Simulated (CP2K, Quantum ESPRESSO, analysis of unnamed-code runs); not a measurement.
# Si_i (8-fold void) in SiO2 (P3_121): how far do the levels depend on the basis and the functional? (CP2K)

We place the charge-transition levels of Si_i (8-fold void) in SiO2 (P3_121) with atom-centred orbitals, then repeat the energies at other levels of method to see what holds. Model: a cell of 72 host atoms with 1 Si put in.

Main program and level: CP2K 2026.2; CP2K Gaussian and plane waves DFT, PBEsol, SR-DZVP basis, GTH potentials; charged supercells in a uniform background, point-charge correction with alignment at far sites; the defect is named by its starting site, which the atom put in leaves on relaxing, at some charges or all; energies and band edges count from a defect-free reference that was run again at each level.

## 1. Set-up

The cell holds 73 atoms: 25 Si and 48 O. Its edges and angles: a = 9.830 Å, b = 8.513 Å, c = 10.863 Å, α = 90.0°, β = 90.0°, γ = 90.0°. It derives from SiO2 (space group P3_121). Nearest the centre at fractional (0.920, 0.177, 0.087): Si73 at 0.00 Å, O13 at 2.17 Å, O48 at 2.18 Å, O72 at 2.26 Å, O46 at 2.30 Å, Si1 at 2.46 Å, O52 at 2.49 Å, O25 at 2.52 Å.

Screening for the image-charge correction: ε∞ = (2.46, 2.46, 2.49), ε0 = (4.57, 4.57, 4.79), from a response run on this crystal (DFPT, PBEsol, Quantum ESPRESSO) at that run's own cell.

The cell's shortest repeat is 8.5 Å.

The lattice is that of the generated start and is not relaxed at this level, so the cell is under some stress. The defect cells started from host positions that belonged to a slightly different cell and were relaxed from there (far atoms can keep part of that offset, which is not corrected); the defect-free reference was therefore run again, with its atoms relaxed in this cell from the symmetric sites after random displacements of about 0.02 Å, and all energies, band edges, site potentials and the largest displacements by state count from it. The distances above are those of the first positions.

## 2. Band edges

Levels are counted from the valence top, which comes from the defect-free supercell, zone centre alone; the energy of the host comes from the defect-free supercell at the defects' own k-points, so that the host's part of the sampling error cancels.

The reference run again (same program, basis, grids and k-point as the defect cells; input and log not shown here) gives a total energy of -23541.482 eV, 0.899 eV below the mismatched cell, a highest filled level at 1.476 eV and a lowest empty one at 8.099 eV on its own zero.

The gap at this level is 6.62 eV. The plane-wave run of the sampling test gives 5.89 eV with the same functional, on its own k-points and positions; whether basis, potentials, k-points or positions make the difference was not traced.

Test of the sampling: at the zone centre alone the host's energy lies under 1 meV an atom above its value on a dense mesh of the primitive cell, both taken in plane waves, close enough for the relaxations.

## 3. Relaxing each charge state

Each state starts from the atoms near the defect displaced at random, so that no symmetry of the ideal site is imposed. An odd electron count needs spin polarisation, and the total moment is held fixed to keep the state apart from its neighbours in spin. Charge +1 is shown in full.

Input file defect.inp:

```
&GLOBAL
  PROJECT defect
  RUN_TYPE GEO_OPT
  PRINT_LEVEL LOW
&END GLOBAL
&FORCE_EVAL
  METHOD QS
  &DFT
    BASIS_SET_FILE_NAME BASIS_MOLOPT
    POTENTIAL_FILE_NAME GTH_POTENTIALS
    UKS T
    MULTIPLICITY 2
    CHARGE 1
    &MGRID
      CUTOFF 500
      REL_CUTOFF 45
      NGRIDS 5
    &END MGRID
    &QS
      METHOD GPW
      EPS_DEFAULT 1.0E-10
      EXTRAPOLATION USE_PREV_P
    &END QS
    &SCF
      SCF_GUESS ATOMIC
      EPS_SCF 1.0E-5
      MAX_SCF 150
      ADDED_MOS 16 16
      CHOLESKY OFF
      EPS_EIGVAL 1.0E-7
      &DIAGONALIZATION ON
        ALGORITHM STANDARD
      &END DIAGONALIZATION
      &MIXING ON
        METHOD BROYDEN_MIXING
        ALPHA 0.2
        BETA 1.5
        NBUFFER 8
      &END MIXING
      &SMEAR ON
        METHOD FERMI_DIRAC
        ELECTRONIC_TEMPERATURE [K] 116.045
        FIXED_MAGNETIC_MOMENT 1
      &END SMEAR
    &END SCF
    &XC
      &XC_FUNCTIONAL
        &GGA_X_PBE_SOL
        &END GGA_X_PBE_SOL
        &GGA_C_PBE_SOL
        &END GGA_C_PBE_SOL
      &END XC_FUNCTIONAL
    &END XC
    &PRINT
      &KPOINTS ON
      &END KPOINTS
      &MULLIKEN ON
        &EACH
          QS_SCF 0
          GEO_OPT 0
          CELL_OPT 0
          MD 0
        &END EACH
        ADD_LAST NUMERIC
      &END MULLIKEN
      &MO ON
        ENERGIES T
        OCCUPATION_NUMBERS T
        &EACH
          QS_SCF 0
          GEO_OPT 0
          CELL_OPT 0
          MD 0
        &END EACH
        ADD_LAST NUMERIC
      &END MO
      &E_DENSITY_CUBE ON
        STRIDE 2 2 2
        &EACH
          QS_SCF 0
          GEO_OPT 0
          CELL_OPT 0
          MD 0
        &END EACH
        ADD_LAST NUMERIC
      &END E_DENSITY_CUBE
      &V_HARTREE_CUBE ON
        STRIDE 2 2 2
        &EACH
          QS_SCF 0
          GEO_OPT 0
          CELL_OPT 0
          MD 0
        &END EACH
        ADD_LAST NUMERIC
      &END V_HARTREE_CUBE
    &END PRINT
  &END DFT
  &SUBSYS
    &CELL
      A 9.8299324000 0.0000000000 0.0000000000
      B 0.0000000000 8.5129712000 0.0000000000
      C 0.0000000000 0.0000000000 10.8626022000
      PERIODIC XYZ
    &END CELL
    &COORD
      Si  1.3952932776 2.2986836882 0.0439727211
      Si  3.7868249861 6.5286063028 0.0253115667
      Si  1.3455539861 6.2035273028 3.6282905667
      Si  3.7876049861 1.9807833028 3.6304805667
      Si  2.2913291635 0.0826394761 1.8431637014
      Si  4.7282849861 4.2581953028 1.8286345667
      O   0.4241541135 1.7273906621 4.1596672106
      O   2.8513039861 5.9707153028 4.2065345667
      O   0.7651055361 3.7106920632 0.6273314646
      O   3.2172789861 7.9431663028 0.6019725667
      O   1.3404733174 7.2462699480 2.4119212767
      O   3.7793329861 3.0691723028 2.4094835667
      O   1.3039301155 1.2000998108 1.2821321422
      O   3.7840059861 5.4582083028 1.2594855667
      O   0.8281917738 4.7564392033 3.0885030501
      O   3.2250419861 0.5612353028 3.0557425667
      O   0.4064669861 6.7440453028 4.8507695667
      O   2.8504259861 2.5272653028 4.8541085667
      Si  1.3404449861 2.3084653028 5.4260995667
      Si  3.7833909861 6.5326663028 5.4260065667
      Si  1.3466039861 6.2029633028 9.0273495667
      Si  3.7911869861 1.9801373028 9.0277645667
      Si  2.2786759861 0.0394003028 7.2301075667
      Si  4.7295979861 4.2591763028 7.2264835667
      O   0.4394327465 1.7783707723 9.6389795662
      O   2.8522539861 5.9703443028 9.6061505667
      O   0.7639229861 3.7213033028 5.9971525667
      O   3.2139159861 7.9460303028 6.0024115667
      O   1.3265539861 7.2964283028 7.8104935667
      O   3.7803119861 3.0698593028 7.8077395667
      O   1.3323029861 1.2386633028 6.6611735667
      O   3.7849299861 5.4603303028 6.6586985667
      O   0.8106929861 4.7769223028 8.4440255667
      O   3.2262829861 0.5610243028 8.4546955667
      O   0.3965988093 6.7362835748 10.3003507653
      O   2.8218561088 2.5008389687 10.2247168537
      Si  6.2790895581 2.2969238181 0.0144128575
      Si  8.6888409683 6.4810763724 0.0060573201
      Si  6.2243429861 6.2054893028 3.6269365667
      Si  8.6262729359 2.0102425543 3.6170182503
      Si  7.1383915189 0.0203825696 1.8511548366
      Si  9.5992080807 4.2930280572 1.8060617483
      O   5.2973259861 1.7475383028 4.2058985667
      O   7.7269679861 5.9675403028 4.2089555667
      O   5.6382125552 3.6940909485 0.5749842811
      O   8.0948970774 7.9391511450 0.5632002036
      O   6.2282777590 7.2624848849 2.4460446323
      O   8.6548767935 3.1205171042 2.4134859119
      O   6.1983990380 1.2047272451 1.2660526793
      O   8.6068967418 5.4512271330 1.2227377785
      O   5.6716929861 4.7824123028 3.0550095667
      O   8.0831740693 0.5616963318 3.0267290384
      O   5.2928979861 6.7553653028 4.8524015667
      O   7.7163692411 2.5719311365 4.8465640820
      Si  6.2320229861 2.3066043028 5.4262745667
      Si  8.6584889861 6.5234203028 5.4293645667
      Si  6.2304659861 6.2020063028 9.0272355667
      Si  8.6359529978 2.0220427792 9.0402622041
      Si  7.1789829861 0.0356643028 7.2291405667
      Si  9.5954779861 4.2599863028 7.2316885667
      O   5.2823519086 1.7626683461 9.6498111031
      O   7.7368869861 5.9662833028 9.6020815667
      O   5.6684789861 3.7232463028 6.0013035667
      O   8.1191469861 7.9472923028 6.0042135667
      O   6.2271369861 7.2926533028 7.8087385667
      O   8.6540593873 3.1144895197 7.8381911327
      O   6.2356589861 1.2365693028 6.6606595667
      O   8.6397419861 5.4533993028 6.6639135667
      O   5.6725919861 4.7812443028 8.4544985667
      O   8.1618634483 0.5878504274 8.4392958672
      O   5.2984859861 6.7496083028 10.2543665667
      O   7.7191976112 2.5258078823 10.2123689458
      Si  9.0481963770 1.4644047889 0.9240112041
    &END COORD
    &KIND Si
      BASIS_SET DZVP-MOLOPT-SR-GTH-q4
      POTENTIAL GTH-PBE-q4
    &END KIND
    &KIND O
      BASIS_SET DZVP-MOLOPT-SR-GTH-q6
      POTENTIAL GTH-PBE-q6
    &END KIND
    &PRINT
      &ATOMIC_COORDINATES ON
      &END ATOMIC_COORDINATES
      &CELL ON
      &END CELL
    &END PRINT
  &END SUBSYS
  &PRINT
    &FORCES ON
    &END FORCES
  &END PRINT
&END FORCE_EVAL
&MOTION
  &GEO_OPT
    OPTIMIZER BFGS
    MAX_ITER 80
    MAX_FORCE [eV*angstrom^-1] 0.04
    RMS_FORCE [eV*angstrom^-1] 0.04
    MAX_DR 5.0E-2
    RMS_DR 3.0E-2
  &END GEO_OPT
  &PRINT
    &TRAJECTORY ON
    &END TRAJECTORY
    &CELL ON
    &END CELL
    &FORCES ON
    &END FORCES
    &RESTART OFF
    &END RESTART
    &RESTART_HISTORY OFF
    &END RESTART_HISTORY
  &END PRINT
&END MOTION
```

Run with:

```console
$ OMP_NUM_THREADS=1 cp2k.psmp -i defect.inp -o defect.out
```

Numbers of over 12 decimals in the logs are rounded to 6 here.

The program printed:

```text
CP2K| version string:                                       CP2K version 2026.2
 CP2K| Input file name                                                defect.inp

[...]
GLOBAL| Basis set file name                                        BASIS_MOLOPT
 GLOBAL| Potential file name                                      GTH_POTENTIALS
[...]
GLOBAL| Project name                                                     defect
 GLOBAL| Run type                                                        GEO_OPT
[...]
GLOBAL| Total number of message passing processes                             1
 GLOBAL| Number of threads for this process                                    1
[...]
CELL| Volume [angstrom^3]:                                           909.003532
 CELL| Vector a [angstrom]:       9.830     0.000     0.000   |a| =     9.829932
 CELL| Vector b [angstrom]:       0.000     8.513     0.000   |b| =     8.512971
 CELL| Vector c [angstrom]:       0.000     0.000    10.863   |c| =    10.862602
 CELL| Angle (b,c), alpha [degree]:                                    90.000000
 CELL| Angle (a,c), beta  [degree]:                                    90.000000
 CELL| Angle (a,b), gamma [degree]:                                    90.000000
 CELL| Numerically orthorhombic:                                             YES
 CELL| Periodicity                                                           XYZ

[...]
TOTAL NUMBERS AND MAXIMUM NUMBERS

  Total number of            - Atomic kinds:                                   2
                             - Atoms:                                         73
                             - Shell sets:                                    73
                             - Shells:                                       365
                             - Primitive Cartesian functions:                340
                             - Cartesian basis functions:                   1022
                             - Spherical basis functions:                    949

  Maximum angular momentum of- Orbital basis functions:                        2
                             - Local part of the GTH pseudopotential:          2
                             - Non-local part of the GTH pseudopotential:      2

 MODULE QUICKSTEP: ATOMIC COORDINATES IN ANGSTROM

   Atom Kind Element         X             Y             Z       Z(eff)     Mass
[... as in the input ...]

 SCF PARAMETERS         Density guess:                                    ATOMIC
                        --------------------------------------------------------
                        max_scf:                                             150
                        max_scf_history:                                       0
                        max_diis:                                              4
                        --------------------------------------------------------
                        eps_scf:                                        1.00E-05
                        eps_scf_history:                                0.00E+00
                        eps_diis:                                       1.00E-01
                        eps_eigval:                                     1.00E-07
                        --------------------------------------------------------
                        level_shift [a.u.]:                             0.000000
                        added MOs                                        16   16
                        --------------------------------------------------------
                        Mixing method:                            BROYDEN_MIXING
                                                charge density mixing in g-space
                        --------------------------------------------------------
                        Smear method:                                FERMI_DIRAC
                        Electronic temperature [K]:                        116.0
                        Electronic temperature [a.u.]:                  3.67E-04
                        Accuracy threshold:                             1.00E-10
                        Fixed magnetic moment set to:                        1.0
                        --------------------------------------------------------
                        No outer SCF

 BFGS| Use rational function optimization for step estimation:                NO
 BFGS| Use model Hessian for initial guess:                                  YES
 BFGS| Restart Hessian:                                                       NO
 BFGS| Trust radius:                                                       0.472

[...]
***                     STARTING GEOMETRY OPTIMIZATION                      ***
 ***                                   BFGS                                  ***
[...]
Extrapolation method: initial_guess

 Spin 1

 Number of electrons:                                                        194
 Number of occupied orbitals:                                                194
 Number of molecular orbitals:                                               210

 Spin 2

 Number of electrons:                                                        193
 Number of occupied orbitals:                                                193
[...]
***                    GEOMETRY OPTIMIZATION COMPLETED                      ***
[...]
write_final_structure: Optimization converged, writing XYZ file gladly:
  defect-FINAL-1_25.xyz

 write_final_structure: Optimization converged, writing CIF file gladly:
  defect-FINAL-1_25.cif

 write_final_structure: Done!

                    Reevaluating energy at the minimum

 Extrapolation method: previous_p

 Spin 1

 Number of electrons:                                                        194
 Number of occupied orbitals:                                                194
 Number of molecular orbitals:                                               210

 Spin 2

 Number of electrons:                                                        193
 Number of occupied orbitals:                                                193
 Number of molecular orbitals:                                               209

 Number of orbital functions:                                                949
 Number of independent orbital functions:                                    949

 SCF WAVEFUNCTION OPTIMIZATION

  Step     Update method    Convergence         Total energy    Change
  ------------------------------------------------------------------------------
     1 Broy./Diag. 0.20E+00     0.00002106      -869.0454405167 -8.69E+02
     2 Broy./Diag. 0.20E+00     0.00000387      -869.0454170305  2.35E-05

  *** SCF run converged in     2 steps ***

  Electronic density on regular grids:       -386.9999999985        0.0000000015
  Core density on regular grids:              387.9999999752       -0.0000000248
  Total charge density on r-space grids:        0.9999999768
  Total charge density g-space grids:           0.9999999768

  Overlap energy of the core charge distribution:               6.28721e-07
  Self energy of the core charge distribution:              -2249.707750
  Core Hamiltonian energy:                                    631.691664
  Hartree energy:                                             948.671359
  Exchange-correlation energy:                               -199.700690
  Electronic entropic energy:                                  -0.000000
  Fermi energy:                                                 0.229881

  Total energy:                                              -869.045417
  Total energy (extrapolated to T->0):                       -869.045417

 MO| ALPHA EIGENVALUES AND OCCUPATION NUMBERS
 MO|
 MO|  Index      Eigenvalue [a.u.]        Eigenvalue [eV]             Occupation
 [... lower levels ...]
 MO|    185               0.053881               1.466171               1.000000
 MO|    186               0.055190               1.501796               1.000000
 MO|    187               0.057739               1.571158               1.000000
 MO|    188               0.058550               1.593239               1.000000
 MO|    189               0.062434               1.698908               1.000000
 MO|    190               0.064443               1.753576               1.000000
 MO|    191               0.065520               1.782895               1.000000
 MO|    192               0.066091               1.798425               1.000000
 MO|    193               0.100118               2.724349               1.000000
 MO|    194               0.176286               4.796977               1.000000
[...]
MO| Sum:                                                             194.000000
 MO| E(Fermi):            0.265371 a.u.          7.221100 eV
 MO| Band gap:            0.100802 a.u.          2.742970 eV

 MO| BETA EIGENVALUES AND OCCUPATION NUMBERS
 MO|
 MO|  Index      Eigenvalue [a.u.]        Eigenvalue [eV]             Occupation
 [... lower levels ...]
[...]
MO|    205               0.366767               9.980239               0.000000
 MO|    206               0.373386              10.160336               0.000000
 MO|    207               0.381488              10.380805               0.000000
 MO|    208               0.385357              10.486098               0.000000
 MO|    209               0.386166              10.508119               0.000000
 MO| Sum:                                                             193.000000
 MO| E(Fermi):            0.194391 a.u.          5.289639 eV
 MO| Band gap:            0.093738 a.u.          2.550727 eV

  Integrated spin density:                                          1.0000000000
  Integrated absolute spin density:                                 1.0835242500

 The sum of alpha and beta density is written in Cube    file format to the file:

 defect-ELECTRON_DENSITY-1_25.cube

 The spin density is written in Cube    file format to the file:

 defect-SPIN_DENSITY-1_25.cube

 !-----------------------------------------------------------------------------!
                     Mulliken Population Analysis

 #  Atom  Element  Kind  Atomic population (alpha,beta) Net charge  Spin moment
       1     Si       1         1.637001     1.564004     0.798994     0.072997
       2     Si       1         1.553308     1.552746     0.893946     0.000563
       3     Si       1         1.550909     1.551007     0.898084    -0.000098
       4     Si       1         1.548306     1.548190     0.903504     0.000115
       5     Si       1         1.561559     1.552274     0.886167     0.009285
       6     Si       1         1.550704     1.550871     0.898425    -0.000166
       7     O        2         3.210157     3.210361    -0.420518    -0.000204
       8     O        2         3.216660     3.216637    -0.433297     0.000023
       9     O        2         3.209069     3.170951    -0.380021     0.038118
      10     O        2         3.211554     3.211193    -0.422747     0.000361
[...]
69     O        2         3.217558     3.217561    -0.435118    -0.000003
      70     O        2         3.210787     3.210977    -0.421764    -0.000189
      71     O        2         3.214996     3.214954    -0.429950     0.000041
      72     O        2         3.260580     3.264600    -0.525180    -0.004020
      73     Si       1         2.059603     1.422774     0.517622     0.636829
 # Total charge and spin      194.000000   193.000000     1.000000     1.000000

 !-----------------------------------------------------------------------------!

 ENERGY| Total FORCE_EVAL ( QS ) energy [hartree]           -869.045417
```

Wall time 83 min (1 thread of Arm Neoverse V2, shared host); peak memory 2.9 GiB.

The trajectory file begins after the first move, so step 0 below is not the start; the moves count from the displaced start. The last entry is the final structure solved once more.

(Part 1 of 2 ends here.)

[Logs are printed without paths, hosts, clocks, repeated set-up lines and the standing remarks that a program may print on its own settings, such as how far it seeks lower states.]

[Hosts, paths, dates, database ids (printed as entryN), source tags and the programs' standing remarks are cut or masked in the printed files.]

[For some hosts the program warned that the k-mesh of the response run may be too coarse for force constants and the static dielectric constant; such warnings are not shown here.]

[Charge tables in the logs are Mulliken or Hirshfeld populations, whose sizes and signs can differ; where basis functions stand at a vacancy, SIESTA counts their charge against the missing atom's valence.]

[In relaxation paths of CP2K, step 0 can be the structure after the first move, since the trajectory file begins there, and the last row can be the final structure solved once more.]

[This study's Quantum ESPRESSO runs used version 7.5.]
